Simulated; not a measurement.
# AlAs (F-43m): ε0 across the axis, mean against strain, fitted and tested on a withheld row

System: AlAs (F-43m), 1 Al and 1 As in the cell. From the study “AlAs (F-43m): modes against biaxial strain in the (111) plane”.

Method: DFT LDA, scalar-relativistic, plane waves, PAW; PAW set soft_1. Settings shared by all rows: cutoff 420 eV. The PAW files were made for PBE; the program adapts parts of them to the functional of the run, but their partial waves stay those of PBE, an approximation that was not tested in this session. Only the zone centre was solved, so an instability at another wavevector cannot show here.

Stress is positive in compression; energies are extrapolated to zero smearing, and E0 is that at rest; the axis is the normal of the plane; the edges not held and the atoms are relaxed in each cell.

Results; the value marked ? is withheld:

| strain (%) | ε0 across the axis, mean |
| --- | --- |
| -4 | 10.827 |
| -3 | 10.924 |
| -2 | 11.060 |
| -1 | 11.233 |
| 0 | 11.437 |
| 1 | 11.700 |
| 2 | ? |
| 3 | 12.346 |
| 4 | 12.739 |

**Question.** Fit the rows given and predict the ε0 across the axis, mean at strain = 2 %.

**Law.** No simple law fixes how ε0 follows the strain; it is smooth while the state stays the same, so a cubic is fitted. In symbols, ε0 = c0 + c1 x + c2 x² + c3 x³, x in %.

**Fit.** Least squares on 8 rows gives c0 = 11.4429, c1 = 0.23344, c2 = 0.021293 and c3 = 3.5327e-4.

| strain (%) | computed | fit | computed − fit |
| --- | --- | --- | --- |
| -4 | 10.827 | 10.8272 | -0.0002 |
| -3 | 10.924 | 10.9247 | -0.0007 |
| -2 | 11.060 | 11.0584 | 0.0016 |
| -1 | 11.233 | 11.2304 | 0.0026 |
| 0 | 11.437 | 11.4429 | -0.0059 |
| 1 | 11.700 | 11.6980 | 0.0020 |
| 3 | 12.346 | 12.3444 | 0.0016 |
| 4 | 12.739 | 12.7400 | -0.0010 |

At zero strain ε0 changes by 2.04 % for each percent of strain.

**Prediction.** At strain = 2 % the law predicts 11.9978. The computed value is 11.999, 0.0012 above the prediction (under 0.1 % of it). The row lies between fitted rows, so this is an interpolation. The miss is smaller than the rms residual of the fit, 0.0026.

Wall times in the study that this comes from, which may hold more runs than are used here (LDA, AlAs, 2 atoms, cutoff 420 eV), all on 4 threads of Intel Xeon at 2.50GHz (Skylake/Cascade Lake), shared host:

| run | k-mesh | runs | wall time |
| --- | --- | --- | --- |
| cell relaxation | 8×8×8 | 1 | 5.7 s |
| cell relaxation | 12×12×12 | 9 | 6.4 to 29 s each |
| DFPT phonons | 12×12×12 | 9 | 73 to 96 s each |

[Hosts, paths, dates, database ids (printed as entryN), source tags and the programs' standing remarks are cut or masked in the printed files.]
